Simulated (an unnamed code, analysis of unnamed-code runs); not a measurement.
# The substitutional impurity S_O in MgO (Fm-3m) at charge −1

How does the lattice of MgO (Fm-3m) respond to S_O at charge −1, and which states lie at the filling edge? The model is a cell of 54 host atoms with 1 O taken out and 1 S put in.

Method: plane-wave PAW DFT, PBEsol; relaxation and single points of a defect supercell at fixed charge in a uniform background, in the unnamed code.

### Step 1. Starting point

The cell holds 54 atoms: 27 Mg, 26 O and 1 S. Cell: a = 8.941 Å, b = 8.941 Å, c = 8.941 Å, α = 60.0°, β = 60.0°, γ = 60.0°. It derives from MgO (space group Fm-3m). Nearest the centre at fractional (0.500, 0.500, 0.500): S28 at 0.00 Å, Mg29 at 2.11 Å, Mg35 at 2.11 Å, Mg51 at 2.11 Å, Mg47 at 2.11 Å, Mg45 at 2.11 Å, Mg33 at 2.11 Å, O12 at 2.98 Å. The cell carries charge −1.

Screening for the image-charge correction: ε∞ = 3.24, ε0 = 10.37, from a response run on this crystal (DFPT, PBEsol) at that run's own cell.

The cell's shortest repeat is 8.9 Å.

Spin is on, and the cell's moment is fixed at 1 μB.

### Step 2. Relaxing the atoms, PBEsol

Random displacements of about 0.05 Å break the site symmetry at the start, so that the relaxation can reach a distorted minimum if there is one. Forces are taken at the zone centre alone. The cell holds 1 electron more than the neutral one, with a uniform background that keeps it neutral on the whole. The electron count is odd, so at least one spin is unpaired; this run locks the moment at 1 μB.

qm1_M1.relax_smeared/input.yaml reads:

```yaml
crystal:
  lattice:
    - [0.0, 6.32229854, 6.32229854]
    - [6.32229854, 0.0, 6.32229854]
    - [6.32229854, 6.32229854, 0.0]
  atoms:
    - { symbol: Mg, position: [0.0, 0.0, 0.0] }
    - { symbol: O, position: [0.16666667, 0.16666667, 0.16666667] }
    - { symbol: Mg, position: [0.0, 0.0, 0.33333333] }
    - { symbol: O, position: [0.16666667, 0.16666667, 0.5] }
    - { symbol: Mg, position: [0.0, 0.0, 0.66666667] }
    - { symbol: O, position: [0.16666667, 0.16666667, 0.83333333] }
    - { symbol: Mg, position: [0.0, 0.33333333, 0.0] }
    - { symbol: O, position: [0.16666667, 0.5, 0.16666667] }
    - { symbol: Mg, position: [0.0, 0.33333333, 0.33333333] }
    - { symbol: O, position: [0.16666667, 0.5, 0.5] }
    - { symbol: Mg, position: [0.0, 0.33333333, 0.66666667] }
    - { symbol: O, position: [0.16666667, 0.5, 0.83333333] }
    - { symbol: Mg, position: [0.0, 0.66666667, 0.0] }
    - { symbol: O, position: [0.16666667, 0.83333333, 0.16666667] }
    - { symbol: Mg, position: [0.0, 0.66666667, 0.33333333] }
    - { symbol: O, position: [0.16666667, 0.83333333, 0.5] }
    - { symbol: Mg, position: [0.0, 0.66666667, 0.66666667] }
    - { symbol: O, position: [0.16666667, 0.83333333, 0.83333333] }
    - { symbol: Mg, position: [0.33333333, 0.0, 0.0] }
    - { symbol: O, position: [0.5, 0.16666667, 0.16666667] }
    - { symbol: Mg, position: [0.33333333, 0.0, 0.33333333] }
    - { symbol: O, position: [0.5, 0.16666667, 0.5] }
    - { symbol: Mg, position: [0.33333333, 0.0, 0.66666667] }
    - { symbol: O, position: [0.5, 0.16666667, 0.83333333] }
    - { symbol: Mg, position: [0.33333333, 0.33333333, 0.0] }
    - { symbol: O, position: [0.5, 0.5, 0.16666667] }
    - { symbol: Mg, position: [0.33333333, 0.33333333, 0.33333333] }
    - { symbol: S, position: [0.5, 0.5, 0.5] }
    - { symbol: Mg, position: [0.33333333, 0.33333333, 0.66666667] }
    - { symbol: O, position: [0.5, 0.5, 0.83333333] }
    - { symbol: Mg, position: [0.33333333, 0.66666667, 0.0] }
    - { symbol: O, position: [0.5, 0.83333333, 0.16666667] }
    - { symbol: Mg, position: [0.33333333, 0.66666667, 0.33333333] }
    - { symbol: O, position: [0.5, 0.83333333, 0.5] }
    - { symbol: Mg, position: [0.33333333, 0.66666667, 0.66666667] }
    - { symbol: O, position: [0.5, 0.83333333, 0.83333333] }
    - { symbol: Mg, position: [0.66666667, 0.0, 0.0] }
    - { symbol: O, position: [0.83333333, 0.16666667, 0.16666667] }
    - { symbol: Mg, position: [0.66666667, 0.0, 0.33333333] }
    - { symbol: O, position: [0.83333333, 0.16666667, 0.5] }
    - { symbol: Mg, position: [0.66666667, 0.0, 0.66666667] }
    - { symbol: O, position: [0.83333333, 0.16666667, 0.83333333] }
    - { symbol: Mg, position: [0.66666667, 0.33333333, 0.0] }
    - { symbol: O, position: [0.83333333, 0.5, 0.16666667] }
    - { symbol: Mg, position: [0.66666667, 0.33333333, 0.33333333] }
    - { symbol: O, position: [0.83333333, 0.5, 0.5] }
    - { symbol: Mg, position: [0.66666667, 0.33333333, 0.66666667] }
    - { symbol: O, position: [0.83333333, 0.5, 0.83333333] }
    - { symbol: Mg, position: [0.66666667, 0.66666667, 0.0] }
    - { symbol: O, position: [0.83333333, 0.83333333, 0.16666667] }
    - { symbol: Mg, position: [0.66666667, 0.66666667, 0.33333333] }
    - { symbol: O, position: [0.83333333, 0.83333333, 0.5] }
    - { symbol: Mg, position: [0.66666667, 0.66666667, 0.66666667] }
    - { symbol: O, position: [0.83333333, 0.83333333, 0.83333333] }
  host:
    repeats: [3, 3, 3]
    atoms:
      - { symbol: Mg, position: [0.0, 0.0, 0.0] }
      - { symbol: O, position: [0.5, 0.5, 0.5] }
total_charge: -1
basis:
  ecutwfc: 420
  xc_grid: 2
hamiltonian:
  xc: pbesol
  pseudopotentials: { kind: paw, paw: { folder: soft_1 }, xc_functional: pbe }
kpoints:
  mp_grid: { grid: [1, 1, 1] }
magnetization:
  spin_polarized: true
  initial_magnetization: 1
  spin_locking: { lock_magnetization: hard }
scf:
  occupations: { method: fermi_dirac, width: 0.01 }
  max_iter: 80
output:
  forces: true
  charged_corrections:
    epsilon: 3.24
    static_epsilon: 10.37
    defect_position: [0.5, 0.5, 0.5]
relax:
  f_tol: 0.01
  max_steps: 80
  random_displacement: { amplitude: 0.05, seed: 5594 }
checkpoint:
  write: "../qm1_M1.relax_smeared.run"
  compress: false
  write_wavefunctions: true
  write_every: 100000
```

Launch:

```sh
$ dft run input.yaml --threads 4 --pin off --max-ram 7536MiB --backend cpu --events-out ev --progress --plain --runs-dir out
```

Numbers of over 12 decimals in the logs are rounded to 6 here.

The program printed:

```text
[... repeated set-up lines and file paths are left out, and long positions are rounded to six places ...]
Engine: dft, aarch64-unknown-linux-gnu
Pseudopotentials: kind: paw
Pseudopotential: Mg, paw, valence charge 10, recommended cutoff 420 eV (normal), soft_1/Mg.paw
Pseudopotential: O, paw, valence charge 6, recommended cutoff 420 eV (normal), soft_1/O.paw
Pseudopotential: S, paw, valence charge 6, recommended cutoff 420 eV (normal), soft_1/S.paw
Functional definition: PBEsol
  exchange = pbesol_x
  correlation = pbesol_c
Crystal: 54 atoms, lattice volume = 505.423 Å³
Basis set: ecut = 420 eV, 9841 PW (Γ), exchange–correlation on 120×120×120 points (8 copies of the dense FFT grid, shifted against one another)
Bands: 271, of which v1, the nominal top of the filled ones, is band 217 counted from 1 (216 counted from 0)
Symmetry: 1 space group operations
k-points: 1
Non-local potential: Mg, projectors of the file, l = 0: 3, l = 1: 2, l = 2: 1
Non-local potential: O, projectors of the file, l = 0: 2, l = 1: 2, l = 2: 1
Non-local potential: S, projectors of the file, l = 0: 2, l = 1: 2, l = 2: 1
PAW form: soft (Blöchl's): semilocal exchange-correlation on the pseudo side does not see the compensation charge
PAW frozen core: Mg, regenerated for the run's functional, and the local potential with it (the file was generated under x = pbe(κ = 0.804, μ = 0.219515), c = pbe(β = 0.066725))
PAW frozen core: O, regenerated for the run's functional, and the local potential with it (the file was generated under x = pbe(κ = 0.804, μ = 0.219515), c = pbe(β = 0.066725))
PAW frozen core: S, regenerated for the run's functional, and the local potential with it (the file was generated under x = pbe(κ = 0.804, μ = 0.219515), c = pbe(β = 0.066725))
PAW one-centre angular grid: Mg, 110 points (default); XC on 64 Gauss nodes
PAW one-centre angular grid: O, 110 points (default); XC on 64 Gauss nodes
PAW one-centre angular grid: S, 110 points (default); XC on 64 Gauss nodes
Initial density: superposition of atomic densities (chi_scale 0.1, normalization cell, long waves kept (reshape's long-wave potential 0.31 eV rms))
Starting moments: Σ|m| = 1 μB on 54 of 54 sites
Initial wavefunctions: pseudopotential atomic-orbital guess
Functional: x = pbesol(κ = 0.804, μ = 0.123457), c = pbesol(β = 0.046)
SCF iter   1: F=—  HF=-67152.949461 eV  |F-HF|=—  |Δ(HF+E_count)|=         —  Δρ=3.57e-2 (↑3.22e-2 ↓3.57e-2)  dr2=1.59e1  dr2_m=2.02e-2  M=1.000 μB ∫|m|=1.001 μB  β_m=0.30  ethr=3.10e-3  ⟨swp⟩=6.0  Hψ=2290  notcnv=0  defer=6
preconditioner: auto → Resta (q_TF=auto, 2.659 Å⁻¹)  ε∞=3.5  [insulator: Δε(μ)=0.949 eV  Ē_g=15.298 eV  σ=0.010 eV  W_gap=1.00  n_scr=168 (ndim 8)  ℏωp=24.3 eV  f_vac=0.000  D(μ)=0.00/eV (n_scr^D=0)  ε∞_Penn≈3.5]
spin=Collinear: Resta preconditioning applied to the charge; magnetization (m = ρ↑ − ρ↓) channel mixes plain (no charge-response kernel on spin).
SCF iter   2: F=—  HF=-67151.620171 eV  |F-HF|=—  |Δ(HF+E_count)|=    1.33e0  Δρ=2.42e-2 (↑2.16e-2 ↓2.42e-2)  dr2=7.80e0  dr2_m=1.05e-2  M=1.000 μB ∫|m|=1.006 μB  β_m=0.60  ethr=3.10e-3  ⟨swp⟩=2.0  Hψ=637  notcnv=0  defer=92
SCF iter   3: F=—  HF=-67151.626946 eV  |F-HF|=—  |Δ(HF+E_count)|=   6.77e-3  Δρ=5.09e-3 (↑4.94e-3 ↓5.09e-3)  dr2=3.29e-1  dr2_m=2.94e-4  M=1.000 μB ∫|m|=1.026 μB  β_m=0.65  ethr=1.80e-3  ⟨swp⟩=3.0  Hψ=1252  notcnv=0  defer=98
SCF iter   4: F=—  HF=-67151.673488 eV  |F-HF|=—  |Δ(HF+E_count)|=   4.65e-2  Δρ=1.40e-3 (↑1.33e-3 ↓1.40e-3)  dr2=3.09e-2  dr2_m=5.24e-5  M=1.000 μB ∫|m|=1.031 μB  β_m=0.73  ethr=7.61e-5  ⟨swp⟩=2.5  Hψ=824  notcnv=0  defer=98
SCF iter   5: F=—  HF=-67151.677812 eV  |F-HF|=—  |Δ(HF+E_count)|=   4.32e-3  Δρ=4.22e-4 (↑4.12e-4 ↓4.22e-4)  dr2=2.22e-3  dr2_m=1.04e-5  M=1.000 μB ∫|m|=1.032 μB  β_m=0.75  ethr=7.14e-6  ⟨swp⟩=2.0  Hψ=656  notcnv=0  defer=98
SCF iter   6: F=—  HF=-67151.677731 eV  |F-HF|=—  |Δ(HF+E_count)|=   8.05e-5  Δρ=1.77e-4 (↑1.77e-4 ↓1.70e-4)  dr2=4.10e-4  dr2_m=1.04e-6  M=1.000 μB ∫|m|=1.032 μB  β_m=0.71  ethr=5.13e-7  ⟨swp⟩=2.0  Hψ=716  notcnv=0  defer=98
SCF iter   7: F=—  HF=-67151.677739 eV  |F-HF|=—  |Δ(HF+E_count)|=   7.86e-6  Δρ=3.87e-5 (↑3.55e-5 ↓3.87e-5)  dr2=1.63e-5  dr2_m=1.16e-7  M=1.000 μB ∫|m|=1.032 μB  β_m=0.77  ethr=9.47e-8  ⟨swp⟩=2.0  Hψ=661  notcnv=0  defer=98
SCF iter   8: F=-67151.677746 eV  HF=-67151.677746 eV  |F-HF|=3.84e-8  |Δ(HF+E_count)|=   7.29e-6  Δρ=8.35e-6 (↑7.87e-6 ↓8.35e-6)  dr2=8.61e-7  dr2_m=6.93e-9  M=1.000 μB ∫|m|=1.032 μB  ethr=5.77e-10  ⟨swp⟩=4.0  Hψ=1793  notcnv=0
SCF 1 converged in 8 iterations: F = -67151.677746 eV  dr2 = 8.61e-7
  greatest PAW one-centre occupation: 1.000 electrons in one spin orbital (limit 2), on the Mg atom at site 34 (counted from 0), in its partial waves of l = 1
relax step   1: F+E_penalty+E_count = -67151.67774637 eV  Δ(F+E_penalty+E_count) = +0.000e0 eV  max|allowed force component| = 5.581e0 eV/Å  Δτ_max = 0.0000 Å  (8 SCF iters, dr2 threshold 2.50e-6 eV, accepted)
[... the SCF cycles and remarks between the steps are left out from here to the last step ...]
relax step   2: F+E_penalty+E_count = -67153.70133912 eV  Δ(F+E_penalty+E_count) = -2.024e0 eV  max|allowed force component| = 1.231e0 eV/Å  Δτ_max = 0.1451 Å  (5 SCF iters, dr2 threshold 1.00e-4 eV, accepted)
relax step   3: F+E_penalty+E_count = -67154.12152162 eV  Δ(F+E_penalty+E_count) = -4.202e-1 eV  max|allowed force component| = 1.600e-1 eV/Å  Δτ_max = 0.0734 Å  (5 SCF iters, dr2 threshold 9.46e-5 eV, accepted)
relax step   4: F+E_penalty+E_count = -67154.13734368 eV  Δ(F+E_penalty+E_count) = -1.582e-2 eV  max|allowed force component| = 3.107e-2 eV/Å  Δτ_max = 0.0137 Å  (5 SCF iters, dr2 threshold 1.60e-6 eV, accepted)
SCF iter   1: F=—  HF=-67154.138159 eV  |F-HF|=—  |Δ(HF+E_count)|=         —  Δρ=4.33e-5 (↑3.96e-5 ↓4.33e-5)  dr2=1.86e-5  dr2_m=7.53e-8  M=1.000 μB ∫|m|=1.032 μB  β_m=0.30  ethr=2.41e-8  ⟨swp⟩=5.0  Hψ=1336  notcnv=0  defer=94
SCF iter   2: F=—  HF=-67154.137488 eV  |F-HF|=—  |Δ(HF+E_count)|=   6.71e-4  Δρ=3.09e-5 (↑2.82e-5 ↓3.09e-5)  dr2=9.22e-6  dr2_m=3.95e-8  M=1.000 μB ∫|m|=1.032 μB  β_m=0.64  ethr=4.30e-9  ⟨swp⟩=2.0  Hψ=626  notcnv=0  defer=94
SCF iter   3: F=—  HF=-67154.137487 eV  |F-HF|=—  |Δ(HF+E_count)|=   1.26e-6  Δρ=4.24e-6 (↑4.20e-6 ↓4.24e-6)  dr2=2.58e-7  dr2_m=4.59e-10  M=1.000 μB ∫|m|=1.032 μB  β_m=0.60  ethr=2.13e-9  ⟨swp⟩=2.0  Hψ=827  notcnv=0  defer=94
SCF iter   4: F=-67154.137487 eV  HF=-67154.137487 eV  |F-HF|=7.28e-11  |Δ(HF+E_count)|=   3.12e-8  Δρ=1.18e-6 (↑1.18e-6 ↓1.17e-6)  dr2=1.70e-8  dr2_m=6.98e-11  M=1.000 μB ∫|m|=1.032 μB  ethr=2.31e-11  ⟨swp⟩=4.0  Hψ=1572  notcnv=0
SCF 5 converged in 4 iterations: F = -67154.137487 eV  dr2 = 1.70e-8
relax step   5: F+E_penalty+E_count = -67154.13748706 eV  Δ(F+E_penalty+E_count) = -1.434e-4 eV  max|allowed force component| = 5.894e-4 eV/Å  Δτ_max = 0.0011 Å  (4 SCF iters, accepted)
NSCF: frozen V_eff on 1 k-points
the band table was solved once a step of the walk had ended and its energy, with any forces and stress, was formed, with the checks that follow a solve (1938 applications of the Hamiltonian). They found nothing against the state; [...]
SCF converged after 4 iterations
Magnetization: 1.0000 μB (217.0000 up, 216.0000 down)
Absolute magnetization: 1.0334 μB (∫|ρ↑−ρ↓|, with the PAW one-centre terms)
Spin contamination: 0.0002 ħ² per cell (⟨S²⟩ above its minimum at these occupations)
Per-site moments (μB) at R_I (Å): [(0.00592608, 0.855766), (0.00765674, 0.868158), (0.00619944, 0.855111), [... 51 left out ...]
Free energy (F): -67154.137487 eV
Harris-Foulkes:  -67154.137487 eV  (|F-HF|=7.28e-11)
Internal energy: -67154.137487 eV  (E = F + TS)
E sigma→0 (E₀):  -67154.137487 eV
Fermi energy:    12.903819 (↑ 14.121611, ↓ 10.843045) eV
--- Per-component energies (eV) ---
  E_band       = -7802.966805
  E_kinetic    = 6539.133210
  E_local      = -45622.782095  (includes V_loc(G=0)·N_el)
  E_nonlocal   = 6675.540915
  E_hartree    = 15161.723699
  E_xc         = -2720.159507
  E_vxc        = -3473.866617  (∫ρ·V_xc dr)
  E_paw        = -12485.681910  (= ΣΔE_a)
  E_vpaw       = -2244.456897  (= ΣTr[D̂ρ^β])
  E_aug_tail   = 0.018567  (compensation charges beyond the density's cutoff)
  E_ewald      = -34704.499084
  E_core_change = 2.568718  (= ΣΔE_core)
  E_smearing   = -0.000000  (= −TS)
  E_closure    = 0.000000  (closes the sum)
  E_deformation_potential = -18.504967  (in the stress; not in F)
  Σ components = -67154.137487   (vs F -67154.137487, Δ=0.00e0)
--- Forces (eV/Å), atoms counted from 1 ---
  atom   1  Mg     0.00005137    -0.00008480     0.00021399
  atom   2  O      0.00010365    -0.00011716    -0.00013698
  [... 9 atoms left out ...]
  atom  12  O      0.00029108    -0.00003156    -0.00023648
  [... 15 atoms left out ...]
  atom  28  S      0.00017420    -0.00016511    -0.00053603
  atom  29  Mg    -0.00018957     0.00000112    -0.00016490
  atom  30  O      0.00001671    -0.00005622    -0.00011691
  [... 1 atom left out ...]
  atom  32  O     -0.00003350    -0.00000784    -0.00005290
  atom  33  Mg    -0.00006896    -0.00031318     0.00029063
  [... 1 atom left out ...]
  atom  35  Mg     0.00021500    -0.00002538     0.00021482
  [... 9 atoms left out ...]
  atom  45  Mg    -0.00054385     0.00013455     0.00049397
  [... 1 atom left out ...]
  atom  47  Mg     0.00010454     0.00051838     0.00036881
  [... 3 atoms left out ...]
  atom  51  Mg     0.00002377     0.00004934     0.00059076
  [... 3 atoms left out ...]
  max |Σ_I F_I| component: 7.16e-5 eV/Å
--- Charged-cell corrections in eV (Makov–Payne, q = -1.000 e, ε = 10.370) ---
  F (periodic)     = -67154.137487  (uncorrected; the corrections below are reported, never added to it)
  E_corr1          = +0.251747  (monopole, q²α_M/2εL)
  F Makov-Payne    = -67153.885740  (F + E_corr1; no measured alignment; for a localised charge, not one spread in a band: unchecked)
  no potential alignment in this run, which stands beside a crystal: run the host's input off dft write-host-input, and read the two finished runs by dft place-levels (neither reads a slab, a wire or a sheet, whose cell leaves a vacuum)
--- Band table (eV) ---
  k-point 0 ↑: bands = ["-63.7808", "-63.7794", "-63.7794", "-63.7794", [... 263 left out ...] "20.3635", "20.3635", "20.3635", "20.4786"]
  k-point 0 ↓: bands = ["-63.7768", "-63.7755", "-63.7755", "-63.7755", [... 263 left out ...] "20.4268", "20.4269", "20.4269", "20.5575"]
--- Relaxed structure (5 steps of the walk, 5 accepted, 0 SCFs on fresh bases) ---
  F+E_penalty+E_count = -67154.13748706 eV   max|allowed force component| = 5.894e-4 eV/Å
  atoms:
    - { symbol: Mg, position: [0.000181, -0.000973, 0.000831] }
    - { symbol: O, position: [0.166624, 0.165468, 0.167272] }
    [... 9 atoms left out ...]
    - { symbol: O, position: [0.162655, 0.499026, 0.838359] }
    [... 15 atoms left out ...]
    - { symbol: S, position: [0.500187, 0.499030, 0.500827] }
    - { symbol: Mg, position: [0.320463, 0.319316, 0.680549] }
    - { symbol: O, position: [0.500181, 0.499027, 0.838363] }
    [... 1 atom left out ...]
    - { symbol: O, position: [0.500181, 0.836559, 0.163299] }
    - { symbol: Mg, position: [0.320459, 0.678740, 0.321122] }
    [... 1 atom left out ...]
    - { symbol: Mg, position: [0.320462, 0.678741, 0.680551] }
    [... 9 atoms left out ...]
    - { symbol: Mg, position: [0.679887, 0.319307, 0.321120] }
    [... 1 atom left out ...]
    - { symbol: Mg, position: [0.679893, 0.319306, 0.680550] }
    [... 3 atoms left out ...]
    - { symbol: Mg, position: [0.679897, 0.678745, 0.321113] }
    [... 3 atoms left out ...]
```

Run time: 23 s. Hardware: 4 threads of Arm Neoverse V2, shared host; peak memory 1.1 GiB.

The steps of the relaxation:

```csv
step,energy less that of the first step (eV),largest force component (eV/Å)
1,0.0000,5.5810
2,-2.0236,1.2305
3,-2.4438,0.1600
4,-2.4596,0.0311
5,-2.4597,0.0006
```

The atoms that moved most (Å, from the sites as typed, ahead of the random displacement, the mean shift of all atoms taken out):

```csv
atom,dx,dy,dz,length
Mg51,0.000,0.000,0.165,0.165
Mg35,0.165,0.000,0.000,0.165
Mg45,-0.165,0.000,0.000,0.165
Mg47,0.000,0.165,0.000,0.165
Mg33,0.000,-0.165,0.000,0.165
Mg29,0.000,0.000,-0.165,0.165
O30,0.027,0.027,0.000,0.038
O32,0.000,-0.027,0.027,0.038
```

The largest force component ends at 0.0006 eV/Å, within the tolerance of 0.01 eV/Å. The energy fell by 2.46 eV, counted from the randomly displaced start.

Neighbours of S28 at the end:

```csv
atom,distance (Å)
Mg51,2.272
Mg47,2.272
Mg45,2.272
Mg33,2.272
Mg35,2.272
Mg29,2.272
O44,3.018
O46,3.018
O34,3.018
O32,3.018
O40,3.018
O26,3.018
O24,3.018
O30,3.018
O12,3.018
O16,3.018
```

(Continued in part 2 of 2.)

[Logs are printed without paths, hosts, clocks, repeated set-up lines and the standing remarks that a program may print on its own settings, such as how far it seeks lower states.]

[Hosts, paths, dates, database ids (printed as entryN), source tags and the programs' standing remarks are cut or masked in the printed files.]

[A defect's name tells the site on which it was built; relaxed atoms can leave that site.]

[For some hosts the program warned that the k-mesh of the response run may be too coarse for force constants and the static dielectric constant; such warnings are not shown here.]
